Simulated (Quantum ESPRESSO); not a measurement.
# Angle-resolved view of monolayer Al2ZnS4, part 7 of 9

Aim: the bands that angle-resolved photoemission would see on monolayer Al2ZnS4, and the vacuum level.

Quantum ESPRESSO 7.5; DFT, PBEsol, plane waves, ultrasoft GBRV pseudopotentials, scalar-relativistic.

So far. Step 2 (The crystal that the slab is cut from): At this level the gap is 0.37 eV on the k-mesh of the self-consistent run, which can miss the band edges. Step 6 (Projected DOS and spectra): The DOS rests on a finite mesh, so a small value at the Fermi level is uncertain. At the Fermi level the DOS is 0.91 states/eV a cell, and on the broadened curves S 3p holds 40 % of the total there.

**9. Constant-energy maps**

The bands are solved at chosen points on the fixed potential, and their plane-wave coefficients give each state's share by layer.

bands.in

```
&control
  calculation = 'bands'
  prefix = 'pes'
  outdir = './tmp'
  pseudo_dir = './pp'
  verbosity = 'high'
  tefield = .true.
  dipfield = .true.
/
&system
  ibrav = 0
  nat = 7
  ntyp = 3
  ecutwfc = 40.0
  ecutrho = 200.0
  occupations = 'smearing'
  nbnd = 34
  smearing = 'fd'
  degauss = 0.00147
  edir = 3
  emaxpos = 0.98
  eopreg = 0.04
  eamp = 0.0
/
&electrons
  conv_thr = 4.2e-08
  mixing_beta = 0.3
  electron_maxstep = 120
  mixing_mode = 'local-TF'
  diago_full_acc = .true.
/
ATOMIC_SPECIES
S 32.0600 s_pbesol_v1.4.uspp.F.UPF
Al 26.9815 al_pbesol_v1.uspp.F.UPF
Zn 65.3800 zn_pbesol_v1.uspp.F.UPF
CELL_PARAMETERS angstrom
 3.684873630 0.000000000 0.000000000
 -1.842436820 3.191192690 0.000000000
 0.000000000 0.000000000 23.997146260
ATOMIC_POSITIONS crystal
S 0.000000280 -0.000000250 0.684788400
Al 0.666666960 0.333333090 0.646914420
S 0.666666860 0.333333140 0.555339270
Al 0.333333300 0.666666440 0.496899590
S -0.000000020 -0.000000180 0.451531330
Zn -0.000000390 0.000000580 0.344365590
S 0.666666330 0.333333840 0.318915390
K_POINTS crystal
169
 0.28392520 -0.26210130 0.00000000 1
 0.34359810 -0.29193770 0.00000000 1
 0.40327100 -0.32177420 0.00000000 1
 0.46294390 -0.35161060 0.00000000 1
 -0.47738320 -0.38144710 0.00000000 1
 -0.41771030 -0.41128350 0.00000000 1
 ! [... 161 more points ...]
 -0.05967290 0.02983650 0.00000000 1
 0.00000000 0.00000000 0.00000000 1
```

The run is started by

```sh
> OMP_NUM_THREADS=1 mpirun -n 4 pw.x -nk 4 -in bands.in > bands.out
```

What it wrote:

```text
[banner, memory and clock lines left out]
Program PWSCF v.7.5 starts

          URL

     Presently no symmetry can be used with electric field

     Atomic positions and unit cell read from directory:
     ./tmp/pes.save/

     G-vector sticks info

     bravais-lattice index     =            0
     lattice parameter (alat)  =       6.9634  a.u.
     unit-cell volume          =    1904.2845 (a.u.)^3
     number of atoms/cell      =            7
     number of atomic types    =            3
     number of electrons       =        50.00
     number of Kohn-Sham states=           34
     kinetic-energy cutoff     =      40.0000  Ry
     charge density cutoff     =     200.0000  Ry
     Exchange-correlation= SLA  PW   PSX  PSC
                           (   1   4  10   8   0   0   0)

     celldm(1)=   6.963402  celldm(2)=   0.000000  celldm(3)=   0.000000
     celldm(4)=   0.000000  celldm(5)=   0.000000  celldm(6)=   0.000000

     crystal axes: (cart. coord. in units of alat)
               a(1) = (   1.000000   0.000000   0.000000 )
               a(2) = (  -0.500000   0.866025   0.000000 )
               a(3) = (   0.000000   0.000000   6.512339 )

     reciprocal axes: (cart. coord. in units 2 pi/alat)
               b(1) = (  1.000000  0.577351 -0.000000 )
               b(2) = (  0.000000  1.154701  0.000000 )
               b(3) = (  0.000000 -0.000000  0.153555 )

     PseudoPot. # 1 for S  read from file:
     ./pp/s_pbesol_v1.4.uspp.F.UPF
     Pseudo is Ultrasoft + core correction, Zval =  6.0
     Generated by new atomic code, or converted to UPF format
     Using radial grid of  907 points,  6 beta functions with:
                l(1) =   0
                l(2) =   0
                l(3) =   1
                l(4) =   1
                l(5) =   2
                l(6) =   2
     Q(r) pseudized with  8 coefficients,  rinner =    1.300   1.300   1.300
                                                       1.300   1.300

     PseudoPot. # 2 for Al read from file:
     ./pp/al_pbesol_v1.uspp.F.UPF
     Pseudo is Ultrasoft + core correction, Zval =  3.0
     Generated by new atomic code, or converted to UPF format
     Using radial grid of  893 points,  3 beta functions with:
                l(1) =   0
                l(2) =   1
                l(3) =   2
     Q(r) pseudized with  8 coefficients,  rinner =    0.900   0.900   0.900
                                                       0.900   0.900

     PseudoPot. # 3 for Zn read from file:
     ./pp/zn_pbesol_v1.uspp.F.UPF
     Pseudo is Ultrasoft, Zval = 20.0
     Generated by new atomic code, or converted to UPF format
     Using radial grid of  943 points,  6 beta functions with:
                l(1) =   0
                l(2) =   0
                l(3) =   1
                l(4) =   1
                l(5) =   2
                l(6) =   2
     Q(r) pseudized with  8 coefficients,  rinner =    1.100   1.100   1.100
                                                       1.100   1.100

     atomic species   valence    mass     pseudopotential
     S                 6.00    32.06000     S ( 1.00)
     Al                3.00    26.98150     Al( 1.00)
     Zn               20.00    65.38000     Zn( 1.00)

     No symmetry found

                                    s                        frac. trans.

      isym =  1     identity

 cryst.   s( 1) = (     1          0          0      )
                  (     0          1          0      )
                  (     0          0          1      )

 cart.    s( 1) = (  1.0000000 -0.0000000  0.0000000 )
                  (  0.0000000  1.0000000  0.0000000 )
                  (  0.0000000  0.0000000  1.0000000 )

   Cartesian axes

     site n.     atom                  positions (alat units)
         1        S      tau(   1) = (   0.0000004  -0.0000002   4.4595742  )
         2        Al     tau(   2) = (   0.5000004   0.2886748   4.2129260  )
         3        S      tau(   3) = (   0.5000003   0.2886748   3.6165576  )
         4        Al     tau(   4) = (   0.0000001   0.5773498   3.2359786  )
         5        S      tau(   5) = (   0.0000001  -0.0000002   2.9405251  )
         6        Zn     tau(   6) = (  -0.0000007   0.0000005   2.2426255  )
         7        S      tau(   7) = (   0.4999994   0.2886754   2.0768851  )

   Crystallographic axes

     site n.     atom                  positions (cryst. coord.)
         1        S      tau(   1) = (  0.0000003 -0.0000002  0.6847884  )
         2        Al     tau(   2) = (  0.6666670  0.3333331  0.6469144  )
         3        S      tau(   3) = (  0.6666669  0.3333331  0.5553393  )
         4        Al     tau(   4) = (  0.3333333  0.6666664  0.4968996  )
         5        S      tau(   5) = ( -0.0000000 -0.0000002  0.4515313  )
         6        Zn     tau(   6) = ( -0.0000004  0.0000006  0.3443656  )
         7        S      tau(   7) = (  0.6666663  0.3333338  0.3189154  )

     number of k points=   169  Fermi-Dirac smearing, width (Ry)=  0.0015
                       cart. coord. in units 2pi/alat
        k(    1) = (   0.2839252  -0.1387243   0.0000000), wk =   0.0118343
        k(    2) = (   0.3435981  -0.1387242   0.0000000), wk =   0.0118343
        k(    3) = (   0.4032710  -0.1387243   0.0000000), wk =   0.0118343
        k(    4) = (   0.4629439  -0.1387242   0.0000000), wk =   0.0118343
        k(    5) = (  -0.4773832  -0.7160748   0.0000000), wk =   0.0118343
        k(    6) = (  -0.4177103  -0.7160748   0.0000000), wk =   0.0118343
        k(    7) = (  -0.3580374  -0.7160748   0.0000000), wk =   0.0118343
        k(    8) = (  -0.2983645  -0.7160748   0.0000000), wk =   0.0118343
        k(    9) = (  -0.2386916   0.4386263   0.0000000), wk =   0.0118343
        k(   10) = (  -0.1790187   0.4386263   0.0000000), wk =   0.0118343
        k(   11) = (  -0.1193458   0.4386263   0.0000000), wk =   0.0118343
        k(   12) = (  -0.0596729   0.4386263   0.0000000), wk =   0.0118343
        k(   13) = (   0.0000000   0.4386263   0.0000000), wk =   0.0118343
        k(   14) = (   0.2839252  -0.0790514   0.0000000), wk =   0.0118343
        k(   15) = (   0.3435981  -0.0790514   0.0000000), wk =   0.0118343
        k(   16) = (   0.4032710  -0.0790514   0.0000000), wk =   0.0118343
[...]
cryst. coord.
[...]
k(  162) = (  -0.4177103   0.2088552   0.0000000), wk =   0.0118343
        k(  163) = (  -0.3580374   0.1790187   0.0000000), wk =   0.0118343
        k(  164) = (  -0.2983645   0.1491823   0.0000000), wk =   0.0118343
        k(  165) = (  -0.2386916   0.1193458   0.0000000), wk =   0.0118343
[...]
Computing kpt #:     8  of    43 on this pool

     Computing kpt #:     9  of    43 on this pool

     Computing kpt #:    10  of    43 on this pool

     Computing kpt #:    11  of    43 on this pool

     Computing kpt #:    12  of    43 on this pool

     Computing kpt #:    13  of    43 on this pool

     Computing kpt #:    14  of    43 on this pool

     Computing kpt #:    15  of    43 on this pool

     Computing kpt #:    16  of    43 on this pool

[...]
Computing kpt #:    36  of    43 on this pool

     Computing kpt #:    37  of    43 on this pool

     Computing kpt #:    38  of    43 on this pool

     Computing kpt #:    39  of    43 on this pool

     Computing kpt #:    40  of    43 on this pool

     Computing kpt #:    41  of    43 on this pool

     Computing kpt #:    42  of    43 on this pool

     Computing kpt #:    43  of    43 on this pool

     ethr =  8.40E-11,  avg # of iterations = 67.9

     End of band structure calculation

          k = 0.2839-0.1387 0.0000 (  8133 PWs)   bands (ev):

  -123.7392 -78.0885 -78.0526 -78.0525 -14.6508 -13.9615 -12.6825 -11.1867
    -6.8945  -5.8787  -5.5947  -5.4724  -5.3013  -5.1509  -5.0164  -4.8191
    -4.2730  -4.2287  -3.2813  -3.0104  -2.7562  -1.7814  -1.5385  -0.0461
     0.1610   1.5171   2.1360   3.2049   4.2145   4.6149   4.8763   4.9865
     5.4960   5.7809

          k = 0.3436-0.1387 0.0000 (  8143 PWs)   bands (ev):

  -123.7392 -78.0885 -78.0526 -78.0525 -14.4806 -13.7903 -12.6246 -11.0600
    -7.1257  -6.1862  -5.5552  -5.4558  -5.4318  -5.1562  -5.0116  -4.8886
    -4.4769  -4.3630  -3.5365  -3.0395  -2.9586  -1.9321  -1.8215  -0.1538
     0.0444   1.4067   1.9828   3.0395   4.2040   4.5115   5.0312   5.2088
     5.7950   5.9604

          k = 0.4033-0.1387 0.0000 (  8158 PWs)   bands (ev):

  -123.7392 -78.0885 -78.0527 -78.0525 -14.3117 -13.6195 -12.5800 -10.9400
    -7.3838  -6.4627  -5.5558  -5.4860  -5.3988  -5.1509  -5.0038  -4.9391
    -4.6912  -4.4516  -3.7532  -3.2723  -3.0811  -2.1363  -1.9113  -0.4570
     0.0948   1.3983   1.9496   2.8742   4.1492   4.4325   5.0847   5.5247
     5.9140   6.0433

          k = 0.4629-0.1387 0.0000 (  8155 PWs)   bands (ev):

  -123.7392 -78.0885 -78.0527 -78.0526 -14.1633 -13.4683 -12.5513 -10.8396
    -7.5874  -6.6828  -5.6045  -5.4214  -5.3740  -5.1507  -5.0088  -4.9762
    -4.8843  -4.5227  -3.9046  -3.5484  -3.1997  -2.3314  -1.9118  -0.7774
     0.1526   1.4641   2.0437   2.7791   4.0323   4.4687   5.1342   5.7427
     6.0016   6.2122

          k =-0.4774-0.7161 0.0000 (  8173 PWs)   bands (ev):

[...]
6.0496   6.3910

          k =-0.4177-0.7161 0.0000 (  8161 PWs)   bands (ev):

[...]
6.1553   6.3596

          k =-0.3580-0.7161 0.0000 (  8155 PWs)   bands (ev):

[...]
6.1278   6.4079

          k =-0.2984-0.7161 0.0000 (  8161 PWs)   bands (ev):

[...]
6.0093   6.5418

          k =-0.2387 0.4386 0.0000 (  8171 PWs)   bands (ev):

[...]
6.0728   6.2061

          k =-0.1790 0.4386 0.0000 (  8167 PWs)   bands (ev):

[...]
5.9513   6.1763

          k =-0.1193 0.4386 0.0000 (  8153 PWs)   bands (ev):

[...]
5.9441   6.1082

          k =-0.0597 0.4386 0.0000 (  8145 PWs)   bands (ev):

[...]
5.9060   5.9714

          k = 0.0000 0.4386 0.0000 (  8142 PWs)   bands (ev):

[...]
5.8156   5.8861

          k = 0.2839-0.0791 0.0000 (  8117 PWs)   bands (ev):

[...]
k = 0.3436-0.0791 0.0000 (  8135 PWs)   bands (ev):

[...]
k = 0.4033-0.0791 0.0000 (  8146 PWs)   bands (ev):

[...]
k = 0.4629-0.0791 0.0000 (  8162 PWs)   bands (ev):

[...]
k =-0.4774-0.6564 0.0000 (  8159 PWs)   bands (ev):

[...]
k =-0.4177-0.6564 0.0000 (  8152 PWs)   bands (ev):

[...]
k =-0.3580-0.6564 0.0000 (  8149 PWs)   bands (ev):

[...]
k =-0.2984-0.6564 0.0000 (  8165 PWs)   bands (ev):

[...]
k =-0.2387-0.6564 0.0000 (  8159 PWs)   bands (ev):

[...]
k =-0.1790-0.6564 0.0000 (  8167 PWs)   bands (ev):

[...]
k =-0.1193 0.4983 0.0000 (  8161 PWs)   bands (ev):

[...]
k =-0.0597 0.4983 0.0000 (  8151 PWs)   bands (ev):

[...]
k = 0.0000 0.4983 0.0000 (  8154 PWs)   bands (ev):

[...]
k = 0.2839-0.0194 0.0000 (  8122 PWs)   bands (ev):

[...]
k = 0.3436-0.0194 0.0000 (  8141 PWs)   bands (ev):

[...]
k = 0.4033-0.0194 0.0000 (  8171 PWs)   bands (ev):

[...]
k = 0.4629-0.0194 0.0000 (  8177 PWs)   bands (ev):

[...]
k =-0.4774-0.5967 0.0000 (  8171 PWs)   bands (ev):

[...]
k =-0.4177-0.5967 0.0000 (  8155 PWs)   bands (ev):

[...]
k =-0.3580-0.5967 0.0000 (  8153 PWs)   bands (ev):

[...]
k =-0.2984-0.5967 0.0000 (  8145 PWs)   bands (ev):

[...]
k =-0.2387-0.5967 0.0000 (  8157 PWs)   bands (ev):

[...]
k =-0.1790-0.5967 0.0000 (  8158 PWs)   bands (ev):

[...]
k =-0.1193-0.5967 0.0000 (  8162 PWs)   bands (ev):

[...]
k =-0.0597-0.5967 0.0000 (  8143 PWs)   bands (ev):

[...]
k = 0.0000 0.5580 0.0000 (  8146 PWs)   bands (ev):

[...]
k = 0.2839 0.0403 0.0000 (  8128 PWs)   bands (ev):

[...]
k = 0.3436 0.0403 0.0000 (  8155 PWs)   bands (ev):

[...]
k = 0.4033 0.0403 0.0000 (  8169 PWs)   bands (ev):

[...]
k = 0.4629 0.0403 0.0000 (  8173 PWs)   bands (ev):

[...]
k =-0.4774-0.5371 0.0000 (  8161 PWs)   bands (ev):

[...]
k =-0.4177-0.5371 0.0000 (  8163 PWs)   bands (ev):

[...]
k =-0.3580-0.5371 0.0000 (  8143 PWs)   bands (ev):

[...]
k =-0.2984-0.5371 0.0000 (  8152 PWs)   bands (ev):

[...]
k =-0.2387-0.5371 0.0000 (  8150 PWs)   bands (ev):

[...]
6.0098   6.5936

          k =-0.1790-0.5371 0.0000 (  8161 PWs)   bands (ev):

[...]
6.1639   6.3443

          k =-0.1193-0.5371 0.0000 (  8157 PWs)   bands (ev):

[...]
6.0071   6.4885

          k =-0.0597-0.5371 0.0000 (  8135 PWs)   bands (ev):

[...]
5.7786   6.4764

          k = 0.0000-0.5371 0.0000 (  8144 PWs)   bands (ev):

[...]
5.6421   6.4306

          k = 0.2839 0.1000 0.0000 (  8119 PWs)   bands (ev):

[...]
5.3730   5.6684

          k = 0.3436 0.1000 0.0000 (  8139 PWs)   bands (ev):

[...]
-7.0348  -6.0656  -5.5613  -5.4434  -5.3949  -5.1576  -5.0153  -4.9116
    -4.5379  -4.3377  -3.6635  -2.9323  -2.8301  -2.0236  -1.7189  -0.2518
     0.0619   1.6881   2.2392   3.1497   4.1677   4.3928   5.0968   5.2444
     5.5595   5.8663

          k = 0.4033 0.1000 0.0000 (  8137 PWs)   bands (ev):

  -123.7392 -78.0885 -78.0527 -78.0526 -14.3398 -13.6490 -12.5818 -10.9591
    -7.2816  -6.3440  -5.5248  -5.4849  -5.4047  -5.1605  -5.0085  -4.9928
    -4.8016  -4.4485  -3.8547  -3.1798  -2.9695  -2.2421  -1.8544  -0.6080
     0.1104   1.7024   2.2638   3.0063   4.1410   4.3884   5.2290   5.6145
     5.6863   6.0492

          k = 0.4629 0.1000 0.0000 (  8159 PWs)   bands (ev):

  -123.7392 -78.0885 -78.0527 -78.0526 -14.1779 -13.4851 -12.5455 -10.8485
[... further rows ...]
[key lines of the parts left out:]
Dipole field          0.0027 Ry au,
```

Elapsed: 3.2 min, on 4 MPI ranks of Intel Xeon Platinum 8488C (Sapphire Rapids), shared host.

A(k, E = -0.30 eV), top over kx and ky. Zero: Fermi level; centre [0, 0, 0]; axes [1, 0, 0], [0, 1, 0].

Ten even steps from '0' (0.011 eV⁻¹) to '9' (0.696 eV⁻¹):
```
0000000000013100000000000
0000000000026200000000000
0000000000039300000000000
0000000000039300000000000
0000000000025200000000000
0111000000012100000001110
0244210000001000000124420
0149841000000000001489410
0013652100000000012563100
0001121100000000011211000
0000000000000000000000000
0000000000011100000000000
0000000000013100000000000
0000000000011100000000000
0000000000000000000000000
0001121100000000011211000
0013652100000000012563100
0149841000000000001489410
0244210000001000000124420
0111000000012100000001110
0000000000025200000000000
0000000000039300000000000
0000000000039300000000000
0000000000026200000000000
0000000000013100000000000
```
Columns: kx (Å⁻¹) from -1.22 to 1.22; rows upwards: ky (Å⁻¹) from -1.22 to 1.22.

A(k, E = -0.80 eV), top over kx and ky. Zero: Fermi level; centre [0, 0, 0]; axes [1, 0, 0], [0, 1, 0].

Values in eV⁻¹, 12 rows by 16 columns, each cell a mean:
```
0.039 0.045 0.036 0.022 0.017 0.018 0.039 0.098 0.098 0.039 0.018 0.017 0.022 0.036 0.045 0.039
0.028 0.026 0.020 0.016 0.015 0.018 0.043 0.130 0.130 0.043 0.018 0.015 0.016 0.020 0.026 0.028
0.045 0.060 0.057 0.035 0.021 0.019 0.037 0.080 0.080 0.037 0.019 0.021 0.035 0.057 0.060 0.045
0.052 0.099 0.143 0.105 0.052 0.029 0.029 0.038 0.038 0.029 0.029 0.052 0.105 0.143 0.099 0.052
0.025 0.046 0.082 0.088 0.059 0.034 0.024 0.027 0.027 0.024 0.034 0.059 0.088 0.082 0.046 0.025
0.015 0.017 0.023 0.032 0.033 0.026 0.030 0.046 0.046 0.030 0.026 0.033 0.032 0.023 0.017 0.015
0.015 0.017 0.023 0.032 0.033 0.026 0.030 0.046 0.046 0.030 0.026 0.033 0.032 0.023 0.017 0.015
0.025 0.046 0.082 0.088 0.059 0.034 0.024 0.027 0.027 0.024 0.034 0.059 0.088 0.082 0.046 0.025
0.052 0.099 0.143 0.105 0.052 0.029 0.029 0.038 0.038 0.029 0.029 0.052 0.105 0.143 0.099 0.052
0.045 0.060 0.057 0.035 0.021 0.019 0.037 0.080 0.080 0.037 0.019 0.021 0.035 0.057 0.060 0.045
0.028 0.026 0.020 0.016 0.015 0.018 0.043 0.130 0.130 0.043 0.018 0.015 0.016 0.020 0.026 0.028
0.039 0.045 0.036 0.022 0.017 0.018 0.039 0.098 0.098 0.039 0.018 0.017 0.022 0.036 0.045 0.039
```
Columns: kx (Å⁻¹) from -1.22 to 1.22; rows upwards: ky (Å⁻¹) from -1.22 to 1.22.

Levels are drawn here with a half width of 0.15 eV, so heights of A(k,E) don't compare between steps with other widths.

In the map at -0.30 eV the intensity peaks 1.02 Å⁻¹ from the map's centre (the map runs past the first zone), and 10 % of the points pass 30 % of that peak; the grid step of 0.10 Å⁻¹ is coarse against sharp contours.

(Continued in part 8 of 9.)

[Logs are printed without paths, hosts, clocks, repeated set-up lines and the standing remarks that a program may print on its own settings, such as how far it seeks lower states.]

[Hosts, paths, dates, database ids (printed as entryN), source tags and the programs' standing remarks are cut or masked in the printed files.]

[Maps of the electrostatic potential energy from the unnamed code leave out the sawtooth potential of an applied field or a dipole correction, so their vacuum need not be flat; work functions include it.]
